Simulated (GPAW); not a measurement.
# MnRh: a ladder in the plane-wave cutoff, part 2 of 2

Two starts of MnRh are run at each rung of the plane-wave cutoff. Which rung is enough?

GPAW 26.7.0; LDA; plane waves with GPAW's PAW setups, scalar-relativistic.

So far, largest spin moment in the augmentation sphere (μB): step 2 (rung 1 (250 eV), start ferro +) 2.83; step 4 (rung 2 (325 eV), start ferro +) 2.86; step 5 (rung 2 (325 eV), start antiferro q=(1/2,1/2,1/2) +-) 2.74; step 6 (rung 3 (400 eV), start ferro +) 2.87; step 7 (rung 3 (400 eV), start antiferro q=(1/2,1/2,1/2) +-) 2.75.

### 8. Rung 4 (500 eV), start ferro +

File order1.py:

```python
import json
import numpy as np
from ase import Atoms
from ase.parallel import paropen, parprint
from gpaw import GPAW

atoms = Atoms(['Mn', 'Rh'],
    cell=[[2.77892965, 0.0, 0.0],
         [0.0, 2.77892965, 0.0],
         [0.0, 0.0, 3.56]],
    scaled_positions=[[0.0, 0.0, 0.0],
         [0.5, 0.5, 0.5]],
    pbc=True,
    magmoms=[3.5, 0.0])
atoms.calc = GPAW(mode={'name': 'pw', 'ecut': 500},
    xc='LDA',
    kpts={'size': (10, 10, 10), 'gamma': True},
    occupations={'name': 'fermi-dirac', 'width': 0.05},
    convergence={'density': 0.001, 'energy': 1e-05},
    maxiter=200,
    symmetry={'tolerance': 1e-4},
    txt='order1.txt')
e = atoms.get_potential_energy(force_consistent=True)
res = {'free_energy': e, 'energy_sigma0': atoms.get_potential_energy(), 'fermi_energy': atoms.calc.get_fermi_level()}
res['moments'] = atoms.get_magnetic_moments().tolist()
res['total'] = atoms.get_magnetic_moment()
parprint('site moments (muB):', np.round(res['moments'], 3))
parprint(f"total moment: {res['total']:.3f} muB")
parprint(f'free energy: {e:.6f} eV')
atoms.calc.write('order1.gpw')
with paropen('results.json', 'w') as f:
    json.dump(res, f)
```

Started as:

```console
OMP_NUM_THREADS=1 python3 order1.py > order1.log
```

The log of the run:

```text
site moments (muB): [2.875 0.041]
total moment: 3.066 muB
free energy: -19.302947 eV

--- order1.txt ---
Input parameters:
  mode=PW(ecut=500),
  convergence={'density': 0.001, 'energy': 1e-05},
  kpts=MonkhorstPack(size=(10, 10, 10), gamma=True),
  maxiter=200,
  occupations=Occupations(name='fermi-dirac', width=0.05),
  symmetry=Symmetry(tolerance=0.0001),
  xc=XC(name='LDA')

Diagonalizing LCAO Hamiltonian
[...]
|          9 |         4.485 |     1.000 |         4.960 |     1.000 |
[...]
|         19 |        21.211 |     0.000 |        21.696 |     0.000 |
|         20 |        21.211 |     0.000 |        21.696 |     0.000 |
|         21 |        21.728 |     0.000 |        22.661 |     0.000 |
|        ... |               |           |               |           |
|         24 |        31.460 |     0.000 |        31.707 |     0.000 |

No gap
No difference between direct/indirect transitions


[key lines of the parts left out:]
Free energy:     -19.302947
Converged in 12 steps
dipole moment: (-6.330591, -6.330591, -8.109922)  # |e|*Ang
Fermi level: 9.573
```

Run time: 84 s. Hardware: 1 MPI rank of Arm Neoverse V1, shared host; peak memory 0.23 GiB.

This step gave:

| Property | Result |
| --- | --- |
| magnetization | 3.066 μB |
| final state | ferromagnetic |
| largest moment | 2.875 μB |

The largest moment is that of rung 3, at 1.0 times its CPU time.

### 9. Rung 4 (500 eV), start antiferro q=(1/2,1/2,1/2) +-

File order2.py:

```python
import json
import numpy as np
from ase import Atoms
from ase.parallel import paropen, parprint
from gpaw import GPAW

atoms = Atoms(['Mn', 'Mn', 'Rh', 'Rh'],
    cell=[[5.5578593, 0.0, 0.0],
         [2.77892965, 2.77892965, 0.0],
         [2.77892965, 0.0, 3.56]],
    scaled_positions=[[0.0, 0.0, 0.0],
         [0.5, 0.0, 0.0],
         [0.75, 0.5, 0.5],
         [0.25, 0.5, 0.5]],
    pbc=True,
    magmoms=[3.5, -3.5, 0.0, 0.0])
atoms.calc = GPAW(mode={'name': 'pw', 'ecut': 500},
    xc='LDA',
    kpts={'size': (5, 10, 10), 'gamma': True},
    occupations={'name': 'fermi-dirac', 'width': 0.05},
    convergence={'density': 0.001, 'energy': 1e-05},
    maxiter=200,
    symmetry={'tolerance': 1e-4},
    txt='order2.txt')
e = atoms.get_potential_energy(force_consistent=True)
res = {'free_energy': e, 'energy_sigma0': atoms.get_potential_energy(), 'fermi_energy': atoms.calc.get_fermi_level()}
res['moments'] = atoms.get_magnetic_moments().tolist()
res['total'] = atoms.get_magnetic_moment()
parprint('site moments (muB):', np.round(res['moments'], 3))
parprint(f"total moment: {res['total']:.3f} muB")
parprint(f'free energy: {e:.6f} eV')
atoms.calc.write('order2.gpw')
with paropen('results.json', 'w') as f:
    json.dump(res, f)
```

Started as:

```console
OMP_NUM_THREADS=1 python3 order2.py > order2.log
```

The log of the run:

```text
UserWarning: Initial realspace grid (30,21,24) inconsistent with symmetries.
UserWarning: Using symmetrized grid: (30,30,30).

site moments (muB): [ 2.753 -2.753  0.     0.   ]
total moment: 0.000 muB
free energy: -38.998340 eV

--- order2.txt ---
Input parameters:
  mode=PW(ecut=500),
  convergence={'density': 0.001, 'energy': 1e-05},
  kpts=MonkhorstPack(size=(5, 10, 10), gamma=True),
  maxiter=200,
[...]
|         24 |         8.018 |     1.000 |         8.018 |     1.000 |
[...]
|         34 |        11.160 |     0.000 |        11.160 |     0.000 |
|         35 |        13.798 |     0.000 |        13.798 |     0.000 |
|         36 |        18.197 |     0.000 |        18.197 |     0.000 |
|        ... |               |           |               |           |
|         39 |        18.494 |     0.000 |        18.785 |     0.000 |

No gap
No difference between direct/indirect transitions


[key lines of the parts left out:]
Free energy:     -38.998340
Converged in 12 steps
dipole moment: (-38.030563, -12.676879, -16.239954)  # |e|*Ang
Fermi level: 9.466
```

Elapsed: 9.5 min, on 1 MPI rank; peak memory 0.46 GiB.

Read from the output:

| Property | Result |
| --- | --- |
| magnetization | 0 μB |
| final state | antiferromagnetic |
| largest moment | 2.753 μB |

This start lies -196.2 meV a seeded atom from the first, a change of +0.5 meV since rung 3; its largest moment is 2.75 μB.

### 10. Rung 5 (650 eV), start ferro +

order1.py is the script of step 8 with these lines changed:

```diff
@@ -14,3 +14,3 @@
     magmoms=[3.5, 0.0])
-atoms.calc = GPAW(mode={'name': 'pw', 'ecut': 500},
+atoms.calc = GPAW(mode={'name': 'pw', 'ecut': 650},
     xc='LDA',
```

Started as:

```console
OMP_NUM_THREADS=1 python3 order1.py > order1.log
```

The log of the run:

```text
site moments (muB): [2.875 0.041]
total moment: 3.066 muB
free energy: -19.306974 eV

--- order1.txt ---
Input parameters:
  mode=PW(ecut=650),
  convergence={'density': 0.001, 'energy': 1e-05},
  kpts=MonkhorstPack(size=(10, 10, 10), gamma=True),
  maxiter=200,
  occupations=Occupations(name='fermi-dirac', width=0.05),
  symmetry=Symmetry(tolerance=0.0001),
  xc=XC(name='LDA')

Diagonalizing LCAO Hamiltonian
[...]
|          9 |         4.485 |     1.000 |         4.960 |     1.000 |
[...]
|         19 |        21.211 |     0.000 |        21.696 |     0.000 |
|         20 |        21.211 |     0.000 |        21.696 |     0.000 |
|         21 |        21.728 |     0.000 |        22.661 |     0.000 |
|        ... |               |           |               |           |
|         24 |        31.460 |     0.000 |        31.706 |     0.000 |

No gap
No difference between direct/indirect transitions


[key lines of the parts left out:]
Free energy:     -19.306974
Converged in 12 steps
dipole moment: (-6.330565, -6.330565, -8.109890)  # |e|*Ang
Fermi level: 9.573
```

It took 2.6 min on 1 MPI rank; peak memory 0.28 GiB.

Read from the output:

| Item | Value |
| --- | --- |
| magnetization | 3.066 μB |
| final state | ferromagnetic |
| largest moment | 2.875 μB |

The largest moment is that of rung 4, at 1.9 times its CPU time.

### 11. Rung 5 (650 eV), start antiferro q=(1/2,1/2,1/2) +-

order2.py is the script of step 9 with these lines changed:

```diff
@@ -16,3 +16,3 @@
     magmoms=[3.5, -3.5, 0.0, 0.0])
-atoms.calc = GPAW(mode={'name': 'pw', 'ecut': 500},
+atoms.calc = GPAW(mode={'name': 'pw', 'ecut': 650},
     xc='LDA',
```

Started as:

```console
OMP_NUM_THREADS=1 python3 order2.py > order2.log
```

The log of the run:

```text
UserWarning: Initial realspace grid (35,24,27) inconsistent with symmetries.
UserWarning: Using symmetrized grid: (35,35,35).

site moments (muB): [ 2.753 -2.753  0.     0.   ]
total moment: 0.000 muB
free energy: -39.006363 eV

--- order2.txt ---
Input parameters:
  mode=PW(ecut=650),
  convergence={'density': 0.001, 'energy': 1e-05},
  kpts=MonkhorstPack(size=(5, 10, 10), gamma=True),
  maxiter=200,
[...]
|         24 |         8.018 |     1.000 |         8.018 |     1.000 |
[...]
|         34 |        11.160 |     0.000 |        11.160 |     0.000 |
|         35 |        13.798 |     0.000 |        13.798 |     0.000 |
|         36 |        18.197 |     0.000 |        18.197 |     0.000 |
|        ... |               |           |               |           |
|         39 |        18.494 |     0.000 |        18.494 |     0.000 |

No gap
No difference between direct/indirect transitions


[key lines of the parts left out:]
Free energy:     -39.006363
Converged in 14 steps
dipole moment: (-38.030579, -12.676860, -16.239930)  # |e|*Ang
Fermi level: 9.466
```

Wall time 19 min (1 MPI rank); peak memory 0.62 GiB.

Numbers from this step:

- magnetization: 0 μB
- final state: antiferromagnetic
- largest moment: 2.753 μB

This start lies -196.2 meV a seeded atom from the first, a change of +0.0 meV since rung 4; its largest moment is 2.75 μB.

### 12. Rung 6 (800 eV), start ferro +

order1.py is the script of step 10 with these lines changed:

```diff
@@ -14,3 +14,3 @@
     magmoms=[3.5, 0.0])
-atoms.calc = GPAW(mode={'name': 'pw', 'ecut': 650},
+atoms.calc = GPAW(mode={'name': 'pw', 'ecut': 800},
     xc='LDA',
```

Started as:

```console
OMP_NUM_THREADS=1 python3 order1.py > order1.log
```

The log of the run:

```text
site moments (muB): [2.875 0.041]
total moment: 3.066 muB
free energy: -19.307810 eV

--- order1.txt ---
Input parameters:
  mode=PW(ecut=800),
  convergence={'density': 0.001, 'energy': 1e-05},
  kpts=MonkhorstPack(size=(10, 10, 10), gamma=True),
  maxiter=200,
  occupations=Occupations(name='fermi-dirac', width=0.05),
  symmetry=Symmetry(tolerance=0.0001),
  xc=XC(name='LDA')

Diagonalizing LCAO Hamiltonian
[...]
|          9 |         4.485 |     1.000 |         4.960 |     1.000 |
[...]
|         19 |        21.211 |     0.000 |        21.696 |     0.000 |
|         20 |        21.211 |     0.000 |        21.696 |     0.000 |
|         21 |        21.728 |     0.000 |        22.661 |     0.000 |
|        ... |               |           |               |           |
|         24 |        31.460 |     0.000 |        31.706 |     0.000 |

No gap
No difference between direct/indirect transitions


[key lines of the parts left out:]
Free energy:     -19.307810
Converged in 12 steps
dipole moment: (-6.330566, -6.330566, -8.109890)  # |e|*Ang
Fermi level: 9.573
```

The job ended after 2.7 min (1 MPI rank; peak memory 0.33 GiB).

This step gave:

```
magnetization  : 3.066 μB
final state    : ferromagnetic
largest moment : 2.875 μB
```

The largest moment is that of rung 5, at 1.0 times its CPU time.

### 13. Rung 6 (800 eV), start antiferro q=(1/2,1/2,1/2) +-

order2.py is the script of step 11 with these lines changed:

```diff
@@ -16,3 +16,3 @@
     magmoms=[3.5, -3.5, 0.0, 0.0])
-atoms.calc = GPAW(mode={'name': 'pw', 'ecut': 650},
+atoms.calc = GPAW(mode={'name': 'pw', 'ecut': 800},
     xc='LDA',
```

Started as:

```console
OMP_NUM_THREADS=1 python3 order2.py > order2.log
```

The log of the run:

```text
UserWarning: Initial realspace grid (40,27,30) inconsistent with symmetries.
UserWarning: Using symmetrized grid: (40,40,40).

--- order2.txt ---
Input parameters:
  mode=PW(ecut=800),
  convergence={'density': 0.001, 'energy': 1e-05},
  kpts=MonkhorstPack(size=(5, 10, 10), gamma=True),
  maxiter=200,
  occupations=Occupations(name='fermi-dirac', width=0.05),
  symmetry=Symmetry(tolerance=0.0001),
  xc=XC(name='LDA')

Diagonalizing LCAO Hamiltonian
Converting LCAO to pw mode

                  Rh     Rh

       Mn     Mn

Atoms  # Å, Bohr magnetons
[...]
- Maximum [total energy] change in last 3 cyles: 1e-05 eV / valence electron
- Maximum integral of absolute [eigenst]ate change: 4e-08 eV^2 / valence electron
maximum number of iterations: 200

SCF iterations
|iter     |      energy | eigst |  dens |  magmom |
|---------|-------------|-------|-------|---------|
|iter:   1|       0s |  -42.853524 | +0.41 |       |  -0.0000|
|iter:   2|     106s |  -40.176475 | -1.17 | -0.83 |  -0.0000|
|iter:   3|     206s |  -39.449602 | -1.87 | -1.15 |  -0.0000|
|iter:   4|     304s |  -38.991004 | -1.61 | -1.31 |  +0.0000|
|iter:   5|     408s |  -38.981359 | -2.93 | -1.81 |  -0.0000|
|iter:   6|     513s |  -38.982650 | -2.94 | -1.92 |  +0.0000|
```

Elapsed: 12 min, on 1 MPI rank; peak memory 0.81 GiB.

The run was cut off at its time limit.

It was cut off while still iterating. More time helps where the residual falls; where it has stalled, the mixing must change.

### 14. Side by side

Ladder, by row:

```tsv
rung	cutoff (eV)	state from the first start	state from the second start	second less first (meV a seeded atom)	moment, first (μB)	moment, second (μB)	CPU time (s)
1	250	ferromagnetic	antiferromagnetic	-197.8	2.831	2.713	346.2
2	325	ferromagnetic	antiferromagnetic	-196.5	2.86	2.738	369.7
3	400	ferromagnetic	antiferromagnetic	-196.8	2.87	2.749	737.2
4	500	ferromagnetic	antiferromagnetic	-196.2	2.875	2.753	651.2
5	650	ferromagnetic	antiferromagnetic	-196.2	2.875	2.753	1323
```

### 15. Outcome

| Quantity | Value |
| --- | --- |
| range of the moment in the table, second start | 2.71 to 2.75 μB |
| range of CPU time | 5.8 min to 22 min |
| range of the energy difference | -198 to -196 meV a seeded atom |
| first rung from which all stay within 9.8 meV of the last | 1 |

From rung 1 on the result stays within 1.6 meV of the last rung, inside the margin of 9.8 meV set for it, at 26 % of the last rung's cost. The second start ends lower on every rung of the table; whether functional and cell give the true order is another question. Rung 6 gave no pair of finished runs and is missing from the table.

[Logs and program files are shortened in this print: banners, set-up blocks, solver, clock and traceback lines can be left out without a mark of their own.]

[Logs are printed without paths, hosts, clocks, repeated set-up lines and the standing remarks that a program may print on its own settings, such as how far it seeks lower states.]

[Hosts, paths, dates, database ids (printed as entryN), source tags and the programs' standing remarks are cut or masked in the printed files.]

[Where a cell is said to come from a database of computed structures, the database is the Materials Project.]
